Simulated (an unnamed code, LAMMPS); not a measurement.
# A ladder of settings on glassy 69SiO2-19Al2O3-6SrO-6Li2O (mol %) (106 atoms)

Aim: see how far forces, energy, pressure and gap of glassy 69SiO2-19Al2O3-6SrO-6Li2O (mol %) (106 atoms) move when the settings change, and what each change costs. A setting counts as converged where the r.m.s. difference of forces stays under 1 % of the r.m.s. force.

Method: Kohn-Sham DFT, PBE, PAW (set soft_2), plane waves, in the unnamed code.

**1. Starting point**

The cell holds 106 atoms: 22 Si, 12 Al, 2 Sr, 4 Li and 66 O. Cell: a = 11.257 Å, b = 11.257 Å, c = 11.257 Å, α = 90.0°, β = 90.0°, γ = 90.0°. 106 atoms (22 Si, 12 Al, 2 Sr, 4 Li, 66 O) placed at random at 2.56 g/cm³, melted at 4000 K for 10 ps at fixed volume with the Morse and Coulomb pair potential with partial charges (Pedone, Malavasi, Menziani, Cormack and Segre, J. Phys. Chem. B 110, 11780 (2006)). Quenched from 4000 K to 300 K at 50 K/ps and fixed volume, held 5 ps.

What the set-up can't give: The quench rate of 50 K/ps is many orders above laboratory rates, so the cell is likely richer in defects and strain than a real sample. The starting topology of bonds comes from the classical model, and needn't be the one that DFT or experiment would give. Only the Γ point is sampled in the main run, in a cell whose shortest periodic width is 11 Å.

**2. Making the structure**

A classical potential makes the cell.

This step: classical MD, Morse and Coulomb pair potential with partial charges (Pedone, Malavasi, Menziani, Cormack and Segre, J. Phys. Chem. B 110, 11780 (2006)) (LAMMPS 22 Jul 2025 - Update 4).

The input, in.lmp:

```
# melt-quench of Si22Al12Sr2Li4O66
units metal
atom_style charge
boundary p p p
region box block 0 11.2565 0 11.2565 0 11.2565
create_box 5 box
mass 1 28.0850   # Si
mass 2 26.9815   # Al
mass 3 87.6200   # Sr
mass 4 6.9400   # Li
mass 5 15.9990   # O
create_atoms 1 random 22 341389 NULL overlap 1.5 maxtry 2000
create_atoms 2 random 12 341396 NULL overlap 1.5 maxtry 2000
create_atoms 3 random 2 341403 NULL overlap 1.5 maxtry 2000
create_atoms 4 random 4 341410 NULL overlap 1.5 maxtry 2000
create_atoms 5 random 66 341417 NULL overlap 1.5 maxtry 2000
pair_style hybrid/overlay pedone 5.5 coul/long 8.0
pair_coeff * * coul/long
pair_coeff 1 5 pedone 0.340554 2.006700 2.100000 1   # Si-O
pair_coeff 2 5 pedone 0.361581 1.900442 2.164818 0.9   # Al-O
pair_coeff 3 5 pedone 0.019623 1.886000 3.328330 3   # Sr-O
pair_coeff 4 5 pedone 0.001114 3.429506 2.681360 1   # Li-O
pair_coeff 5 5 pedone 0.042395 1.379316 3.618701 22   # O-O
set type 1 charge 2.4
set type 2 charge 1.8
set type 3 charge 1.2
set type 4 charge 0.6
set type 5 charge -1.2
kspace_style pppm 1.0e-4
neigh_modify delay 0 every 1 check yes
thermo_style custom step time temp pe press density
thermo_modify norm yes
timestep 0.002
thermo 100
# [... 15 lines left out ...]
fix md all nvt temp 4000 300 0.2
run 37000 post no
unfix md
thermo 1250
fix md all nvt temp 300 300 0.2
run 2500 post no
unfix md
write_dump all custom glass.dump id type xs ys zs modify sort id
```

Run with:

```sh
lmp -in in.lmp -log none -nocite
```

Numbers of over 12 decimals in the logs are rounded to 6 here.

Output:

```text
LAMMPS (22 Jul 2025 - Update 4)
Created orthogonal box = (0 0 0) to (11.2565 11.2565 11.2565)
Created 22 atoms
Created 12 atoms
Created 2 atoms
Created 4 atoms
Created 66 atoms
PPPM initialization ...
  G vector (1/distance) = 0.37928807
  grid = 12 12 12
  estimated relative force accuracy = 6.7960363e-05
   Step          Time           Temp          PotEng         Press         Density
         0   0              0             -3.7113413      476286.26      2.5619844
        86   0.172          0             -15.150831     -28021.863      2.5619844
Minimization stats:
  Stopping criterion = energy tolerance
  Energy initial, next-to-last, final =
     -3.71134134292026  -15.1495267473291  -15.1508309302785
  Force two-norm initial, final = 289.98827 2.8541587
  Iterations, force evaluations = 86 108
   Step          Time           Temp          PotEng         Press         Density
[... 7 lines left out ...]
      2499   4.998          3933.3363     -14.717873      42786.921      2.5619844
      3332   6.664          4210.175      -14.57426       23662.763      2.5619844
      4165   8.33           3811.6504     -14.677997      42483.598      2.5619844
      4998   9.996          3797.2625     -14.701834      40807.717      2.5619844
      5831   11.662         4170.2895     -14.654451     -6311.0004      2.5619844
[... 1 line left out ...]
   Step          Time           Temp          PotEng         Press         Density
[... 12 lines left out ...]
   Step          Time           Temp          PotEng         Press         Density
     43000   86             315.73768     -15.346453     -11515.78       2.5619844
     43750   87.5           298.88427     -15.341981     -13624.022      2.5619844
     45000   90             274.28776     -15.34517      -10776.774      2.5619844
     45500   91             275.28458     -15.344388     -14667.828      2.5619844
```

**3. Plane-wave single point**

This run is the reference for what follows, at a cutoff of 420 eV.

The input, input.yaml:

```yaml
crystal:
  lattice:
    - [11.2565, 0.0, 0.0]
    - [0.0, 11.2565, 0.0]
    - [0.0, 0.0, 11.2565]
  atoms:
    - { symbol: Si, position: [0.47374, 0.38344, 0.25578] }
    - { symbol: Si, position: [0.82058, 0.25729, 0.08377] }
    - { symbol: Si, position: [0.96484, 0.4923, 0.33544] }
    - { symbol: Si, position: [0.36984, 0.51894, 0.47769] }
    - { symbol: Si, position: [0.83976, 0.53478, 0.01979] }
    - { symbol: Si, position: [0.44462, 0.10458, 0.22641] }
    - { symbol: Si, position: [0.10086, 0.24747, 0.30305] }
    - { symbol: Si, position: [0.72655, 0.60686, 0.60777] }
    - { symbol: Si, position: [0.24667, 0.77374, 0.48072] }
    - { symbol: Si, position: [0.1998, 0.08037, 0.11576] }
    - { symbol: Si, position: [0.4003, 0.79669, 0.84386] }
    - { symbol: Si, position: [0.4499, 0.95312, 0.4592] }
    - { symbol: Si, position: [0.13588, 0.27018, 0.78875] }
    - { symbol: Si, position: [0.08526, 0.8755, 0.26328] }
    - { symbol: Si, position: [0.81564, 0.95074, 0.30193] }
    - { symbol: Si, position: [0.99975, 0.09732, 0.9334] }
    - { symbol: Si, position: [0.49402, 0.55268, 0.72634] }
    - { symbol: Si, position: [0.77046, 0.93275, 0.84982] }
    - { symbol: Si, position: [0.06867, 0.05804, 0.66055] }
    - { symbol: Si, position: [0.64044, 0.75793, 0.38597] }
    - { symbol: Si, position: [0.68645, 0.04477, 0.08784] }
    - { symbol: Si, position: [0.76831, 0.33946, 0.60184] }
    - { symbol: Al, position: [0.4297, 0.27161, 0.76495] }
    - { symbol: Al, position: [0.89062, 0.14309, 0.45958] }
    - { symbol: Al, position: [0.53488, 0.20935, 0.53843] }
    - { symbol: Al, position: [0.72035, 0.30216, 0.34274] }
    - { symbol: Al, position: [0.1343, 0.79795, 0.74] }
    - { symbol: Al, position: [0.54431, 0.0216, 0.71716] }
    - { symbol: Al, position: [0.25118, 0.22597, 0.54704] }
    - { symbol: Al, position: [0.10962, 0.45029, 0.5873] }
    - { symbol: Al, position: [0.07286, 0.64046, 0.14537] }
    - { symbol: Al, position: [0.89515, 0.69301, 0.80081] }
    - { symbol: Al, position: [0.70138, 0.54396, 0.23922] }
    - { symbol: Al, position: [0.95049, 0.45341, 0.7927] }
    - { symbol: Sr, position: [0.29088, 0.46195, 0.98209] }
    - { symbol: Sr, position: [0.41416, 0.67394, 0.15904] }
    - { symbol: Li, position: [0.02721, 0.64722, 0.58121] }
    - { symbol: Li, position: [0.09504, 0.82111, 0.97434] }
    - { symbol: Li, position: [0.44581, 0.05635, 0.9612] }
    - { symbol: Li, position: [0.64007, 0.78508, 0.98179] }
    - { symbol: O, position: [0.62, 0.41564, 0.27886] }
    - { symbol: O, position: [0.86822, 0.54955, 0.87606] }
    - { symbol: O, position: [0.16063, 0.20029, 0.18066] }
    - { symbol: O, position: [0.45682, 0.89926, 0.75639] }
    - { symbol: O, position: [0.03772, 0.37605, 0.28164] }
    - { symbol: O, position: [0.53574, 0.84519, 0.41271] }
    - { symbol: O, position: [0.96108, 0.57378, 0.07213] }
    - { symbol: O, position: [0.51306, 0.04656, 0.56001] }
    - { symbol: O, position: [0.89164, 0.00484, 0.88924] }
    - { symbol: O, position: [0.41183, 0.44731, 0.36768] }
    - { symbol: O, position: [0.00091, 0.16743, 0.36166] }
    - { symbol: O, position: [0.25676, 0.82013, 0.83508] }
    - { symbol: O, position: [0.95847, 0.10954, 0.59512] }
    - { symbol: O, position: [0.20833, 0.25176, 0.40395] }
    - { symbol: O, position: [0.06538, 0.93173, 0.70102] }
    - { symbol: O, position: [0.80025, 0.25605, 0.22537] }
    - { symbol: O, position: [0.95839, 0.92447, 0.30514] }
    - { symbol: O, position: [0.049, 0.52925, 0.70201] }
    - { symbol: O, position: [0.06191, 0.36137, 0.86508] }
    - { symbol: O, position: [0.16302, 0.8088, 0.37284] }
    - { symbol: O, position: [0.12665, 0.30756, 0.64968] }
    - { symbol: O, position: [0.17267, 0.74608, 0.59416] }
    - { symbol: O, position: [0.60055, 0.65892, 0.28987] }
    - { symbol: O, position: [0.59903, 0.22297, 0.40304] }
    - { symbol: O, position: [0.45682, 0.79083, 0.96694] }
    - { symbol: O, position: [0.73727, 0.47093, 0.55992] }
    - { symbol: O, position: [0.21026, 0.61194, 0.10798] }
    - { symbol: O, position: [0.63503, 0.59455, 0.72474] }
    - { symbol: O, position: [0.46593, 0.42383, 0.78482] }
    - { symbol: O, position: [0.74376, 0.83143, 0.32831] }
    - { symbol: O, position: [0.4469, 0.46102, 0.13382] }
    - { symbol: O, position: [0.64992, 0.27052, 0.63005] }
    - { symbol: O, position: [0.06429, 0.14899, 0.80616] }
    - { symbol: O, position: [0.11773, 0.05371, 0.99996] }
    - { symbol: O, position: [0.41824, 0.03406, 0.34555] }
    - { symbol: O, position: [0.67964, 0.69096, 0.50659] }
    - { symbol: O, position: [0.822, 0.27959, 0.47573] }
    - { symbol: O, position: [0.33176, 0.88759, 0.50905] }
    [... 22 atom lines left out ...]
    - { symbol: O, position: [0.05547, 0.79983, 0.1443] }
    - { symbol: O, position: [0.78232, 0.04264, 0.40087] }
    - { symbol: O, position: [0.85184, 0.65569, 0.66187] }
    - { symbol: O, position: [0.17329, 0.98034, 0.2143] }
    - { symbol: O, position: [0.68564, 0.95536, 0.97364] }
    - { symbol: O, position: [0.44942, 0.24937, 0.23005] }
kpoints:
  mp_grid: { grid: [1, 1, 1] }
hamiltonian:
  xc: pbe
scf:
  occupations: { method: fixed }
output:
  forces: true
  stress: true
  populations: intrinsic
  dos:
    method: { smearing: { sigma: 0.08 } }
    de: 0.1
    projected: { site_lists: { Al: [Al], Li: [Li], O: [O], Si: [Si], Sr: [Sr] } }
  eigenvalues: true
  write_density: true
  write_potential: true
  volumetric_format: npy
```

Run with:

```sh
dft run input.yaml --threads 4 --pin off --max-ram 8192MiB --backend cpu --events-out ev --progress --plain --runs-dir out
```

Output:

```text
Engine: dft, aarch64-unknown-linux-gnu
Pseudopotentials: kind: paw
Pseudopotential: Si, paw, valence charge 4, recommended cutoff 420 eV (normal), Si.paw
Pseudopotential: Al, paw, valence charge 3, recommended cutoff 420 eV (normal), Al.paw
Pseudopotential: Sr, paw, valence charge 10, recommended cutoff 420 eV (normal), Sr.paw
Pseudopotential: Li, paw, valence charge 3, recommended cutoff 420 eV (normal), Li.paw
Pseudopotential: O, paw, valence charge 6, recommended cutoff 420 eV (normal), O.paw
[... 5 lines on functional and potentials left out ...]
Crystal: 106 atoms, lattice volume = 1426.298 Å³
Basis set: ecut = 420 eV, 27825 PW (Γ), exchange–correlation on 160×160×160 points (8 copies of the dense FFT grid, shifted against one another)
Bands: 382, of which v1, the nominal top of the filled ones, is band 276 counted from 1 (275 counted from 0)
Symmetry: 1 space group operations
Space group: P1 (ITA 1), of the structure as read, at distance tolerance 1.1e-4 Å
k-points: 1
[... 11 lines on functional and potentials left out ...]
Initial density: superposition of atomic densities (neutral atoms: chi_scale 0, normalization atom), corrected by the library's trained network
Initial wavefunctions: pseudopotential atomic-orbital guess
Functional: x = pbe(κ = 0.804, μ = 0.219515), c = pbe(β = 0.066725)
SCF iter   1: F=—  HF=-65913.908152 eV  |F-HF|=—  |Δ(HF+E_count)|=         —  Δρ=2.22e-3  dr2=1.16e-1  ethr=1.77e-3  ⟨swp⟩=5.0  Hψ=1503  notcnv=0  defer=102
preconditioner: auto → Resta (q_TF=auto, 2.329 Å⁻¹)  ε∞=3.1  [insulator: Δε(μ)=3.178 eV  Ē_g=15.838 eV  n_scr=304 (ndim 8)  ℏωp=22.8 eV  f_vac=0.154  ε∞_Penn≈3.1]
SCF iter   2: F=—  HF=-65913.902920 eV  |F-HF|=—  |Δ(HF+E_count)|=   5.23e-3  Δρ=1.18e-3  dr2=2.83e-2  ethr=2.11e-5  ⟨swp⟩=2.0  Hψ=648  notcnv=0  defer=104
SCF iter   3: F=—  HF=-65913.902927 eV  |F-HF|=—  |Δ(HF+E_count)|=   7.31e-6  Δρ=5.95e-4  dr2=8.04e-3  ethr=5.12e-6  ⟨swp⟩=3.0  Hψ=504  notcnv=0  defer=104
SCF iter   4: F=—  HF=-65913.901999 eV  |F-HF|=—  |Δ(HF+E_count)|=   9.29e-4  Δρ=1.92e-4  dr2=6.52e-4  ethr=1.46e-6  ⟨swp⟩=3.0  Hψ=504  notcnv=0  defer=104
SCF iter   5: F=—  HF=-65913.902052 eV  |F-HF|=—  |Δ(HF+E_count)|=   5.32e-5  Δρ=1.07e-4  dr2=1.54e-4  ethr=1.18e-7  ⟨swp⟩=2.0  Hψ=501  notcnv=0  defer=104
SCF iter   6: F=—  HF=-65913.902058 eV  |F-HF|=—  |Δ(HF+E_count)|=   5.72e-6  Δρ=3.36e-5  dr2=1.53e-5  ethr=2.79e-8  ⟨swp⟩=2.0  Hψ=530  notcnv=0  defer=102
SCF iter   7: F=—  HF=-65913.899452 eV  |F-HF|=—  |Δ(HF+E_count)|=   2.61e-3  Δρ=1.42e-5  dr2=2.68e-6  ethr=2.78e-9  ⟨swp⟩=2.0  Hψ=658  notcnv=0  defer=100
SCF iter   8: F=—  HF=-65913.899454 eV  |F-HF|=—  |Δ(HF+E_count)|=   1.45e-6  Δρ=7.48e-6  dr2=7.13e-7  ethr=4.86e-10  ⟨swp⟩=2.0  Hψ=552  notcnv=0  defer=100
SCF iter   9: F=-65913.899454 eV  HF=-65913.899454 eV  |F-HF|=1.66e-8  |Δ(HF+E_count)|=   1.43e-7  Δρ=2.03e-6  dr2=5.51e-8  ethr=1.81e-11  ⟨swp⟩=23.0  Hψ=4156  notcnv=0
SCF 1 converged in 9 iterations: F = -65913.899454 eV  dr2 = 5.51e-8
  greatest PAW one-centre occupation: 1.000 electrons in one spin orbital (limit 2), on the Li atom at site 36 (counted from 0), in its partial waves of l = 0
SCF converged after 9 iterations
Free energy (F): -65913.899454 eV
Harris-Foulkes:  -65913.899454 eV  (|F-HF|=1.66e-8)
Internal energy: -65913.899454 eV  (E = F + TS)
E sigma→0 (E₀):  -65913.899454 eV
Fermi energy:    3.924889 eV
--- Per-component energies (eV) ---
  E_band       = -2724.147926
  E_kinetic    = 13676.970113
  E_local      = -37567.540361  (includes V_loc(G=0)·N_el)
  E_nonlocal   = 4101.242331
  E_hartree    = 13894.214521
  E_xc         = -7015.450102
  E_vxc        = -8054.786955  (∫ρ·V_xc dr)
  E_paw        = -32867.005154  (= ΣΔE_a)
  E_vpaw       = -2668.624320  (= ΣTr[D̂ρ^β])
  E_aug_tail   = 0.169273  (compensation charges beyond the density's cutoff)
  E_ewald      = -20136.500075
  E_smearing   = -0.000000  (= −TS)
  E_closure    = 0.000000  (closes the sum)
  Σ components = -65913.899454   (vs F -65913.899454, Δ=0.00e0)
--- Forces (eV/Å), atoms counted from 1 ---
  atom   1  Si     1.70952872     3.29626354    -1.53207327
  atom   2  Si    -0.14486410    -0.79874713     1.04607954
  atom   3  Si     3.41397610     0.18526094     0.49320555
  atom   4  Si    -0.95977049     3.76078600     2.26753970
  atom   5  Si     0.54511391    -1.91034058     1.09886422
  atom   6  Si     0.20838993     1.17929358    -1.70694407
  atom   7  Si    -0.50211716     0.93802842     2.49611886
  atom   8  Si     0.24259261    -1.51450195     1.88150018
  atom   9  Si     2.18983955    -0.82998155    -1.16211632
  atom  10  Si    -1.85757407    -0.58584664     2.66747720
  atom  11  Si    -1.60439463     1.15619577    -4.44550245
  atom  12  Si     0.41905699    -1.24620670     1.26987229
  atom  13  Si     0.41999472     3.20412163    -0.77314782
  atom  14  Si     0.34323225    -0.76038174     0.05101628
[...]
atom 105  O     -1.01417542    -1.17869017     0.15761456
  atom 106  O     -1.12033903    -2.71047054    -0.43437050
  max |Σ_I F_I| component: 8.39e-5 eV/Å
--- Stress (GPa, compression-positive) ---
        4.609042      -0.437619      -0.362149
       -0.437624       7.391439      -0.651688
       -0.362148      -0.651684       4.219532
  P = ⅓ Tr σ = 5.4067 GPa (54.067 kbar)
--- Band table (eV) ---
  k-point 0: bands = ["-42.2587", "-41.7143", "-40.5330", "-40.2214", [... 366 levels ...], "13.4300", "13.4494", "13.5072", "13.5553", "13.5679", "13.6010", "13.6460", "13.6972", "13.7392", "13.7969", "13.8251", "13.8291"]
--- intrinsic populations: 106 sites ---
  site symbol       q [e]
     0     Si      2.2784
     1     Si      2.2322
     2     Si      2.2733
[...]
105      O      6.8629
  spilling = 0.000000 (of n_electrons = 552.000000)
```

Elapsed: 25 s, on 4 threads of Arm Neoverse V2, shared host; peak memory 1.9 GiB; 95 s of CPU time.

Reading the cycles: dr2 is the Hartree energy of the density residual (eV), the measure of convergence; HF is the Harris–Foulkes estimate of the energy, which meets the free energy F at convergence.

Numbers from this run:

* free energy: -65913.8995 eV
* free energy per atom: -621.8292 eV/atom
* SCF cycles: 9
* pressure: 5.407 GPa
* r.m.s. force component: 1.282 eV/Å
* longest force: 4.967 eV/Å
* Fermi energy: 3.925 eV
* gap (highest filled to lowest empty level): 2.972 eV

The r.m.s. force component of 1.3 eV/Å and the pressure of 5.4 GPa set the scale for the differences below.

**4. Functional r2SCAN (500 eV)**

The meta-GGA r2SCAN uses the kinetic energy density as well as the density and its gradient. Besides, the cutoff goes from 420 to 500 eV.

This step: Kohn-Sham DFT, r2SCAN, PAW (set soft_2), plane waves (unnamed code).

input.yaml, the sections that differ from step 3:

```yaml
hamiltonian:
  xc: r2scan
output:
  forces: true
  stress: true
  populations: true
  dos:
    method: { smearing: { sigma: 0.15 } }
    de: 0.1
    projected: { site_lists: { Al: [Al], Li: [Li], O: [O], Si: [Si], Sr: [Sr] } }
  eigenvalues: true
# crystal, kpoints, scf: as in step 3
```

Output:

```text
[...]
Crystal: 106 atoms, lattice volume = 1426.298 Å³
Basis set: ecut = 500 eV, 36257 PW (Γ), exchange–correlation on 360×360×360 points (64 copies of the dense FFT grid, shifted against one another)
Bands: 382, of which v1, the nominal top of the filled ones, is band 276 counted from 1 (275 counted from 0)
Symmetry: 1 space group operations
[...]
k-points: 1
[...]
SCF iter   1: F=—  HF=-66134.335630 eV  |F-HF|=—  |Δ(HF+E_count)|=         —  Δρ=7.40e-3  dr2=8.86e-1  dr2_τ=8.14e0  ethr=1.77e-3  ⟨swp⟩=5.0  Hψ=1502  notcnv=0  defer=102
[...]
SCF iter   9: F=—  HF=-66137.321250 eV  |F-HF|=—  |Δ(HF+E_count)|=   7.56e-8  Δρ=3.43e-6  dr2=1.85e-7  dr2_τ=1.44e-8  ethr=3.20e-10  ⟨swp⟩=2.0  Hψ=499  notcnv=0  defer=101
SCF iter  10: F=-66137.321250 eV  HF=-66137.321250 eV  |F-HF|=1.62e-8  |Δ(HF+E_count)|=   5.47e-8  Δρ=1.25e-6  dr2=2.44e-8  dr2_τ=2.55e-9  ethr=1.81e-11  ⟨swp⟩=19.0  Hψ=2788  notcnv=0
SCF 1 converged in 10 iterations: F = -66137.321250 eV  dr2 = 2.44e-8
[...]
SCF converged after 10 iterations
Free energy (F): -66137.321250 eV
[...]
Internal energy: -66137.321250 eV  (E = F + TS)
E sigma→0 (E₀):  -66137.321250 eV
Fermi energy:    3.535930 eV
[...]
Σ components = -66137.321250   (vs F -66137.321250, Δ=0.00e0)
--- Forces (eV/Å), atoms counted from 1 ---
  atom   1  Si     1.76586646     3.43971103    -1.67870767
  atom   2  Si    -0.20438174    -0.80898167     1.09573730
  atom   3  Si     3.56661312     0.30182057     0.57168598
  atom   4  Si    -1.04294432     3.85784442     2.33611782
[...]
atom 106  O     -1.05496005    -2.74197909    -0.30790890
  max |Σ_I F_I| component: 1.40e-4 eV/Å
--- Stress (GPa, compression-positive) ---
        0.019629      -0.457231      -0.320110
       -0.457233       3.086365      -0.649729
       -0.320089      -0.649743      -0.256555
  P = ⅓ Tr σ = 0.9498 GPa (9.498 kbar)
--- Band table (eV) ---
[...]
--- Löwdin populations: 106 sites ---
  site symbol       q [e]
     0     Si      2.1924
     1     Si      2.1471
     2     Si      2.1912
[...]
105      O      6.8025
  spilling = 0.012020 (of n_electrons = 552.000000)
```

Elapsed: 60 s, on 4 threads; peak memory 4.2 GiB; 3.9 min of CPU time.

Forces differ from the reference by 128 meV/Å r.m.s., 10 % of their size; the pressure by -4.5 GPa and the gap by +0.54 eV. It took 60 s and 10 cycles; the reference's time can't be set against it, since the two runs asked for unlike analyses.

(Continued in part 2 of 4.)

[Logs are printed without paths, hosts, clocks, repeated set-up lines and the standing remarks that a program may print on its own settings, such as how far it seeks lower states.]

[Hosts, paths, dates, database ids (printed as entryN), source tags and the programs' standing remarks are cut or masked in the printed files.]
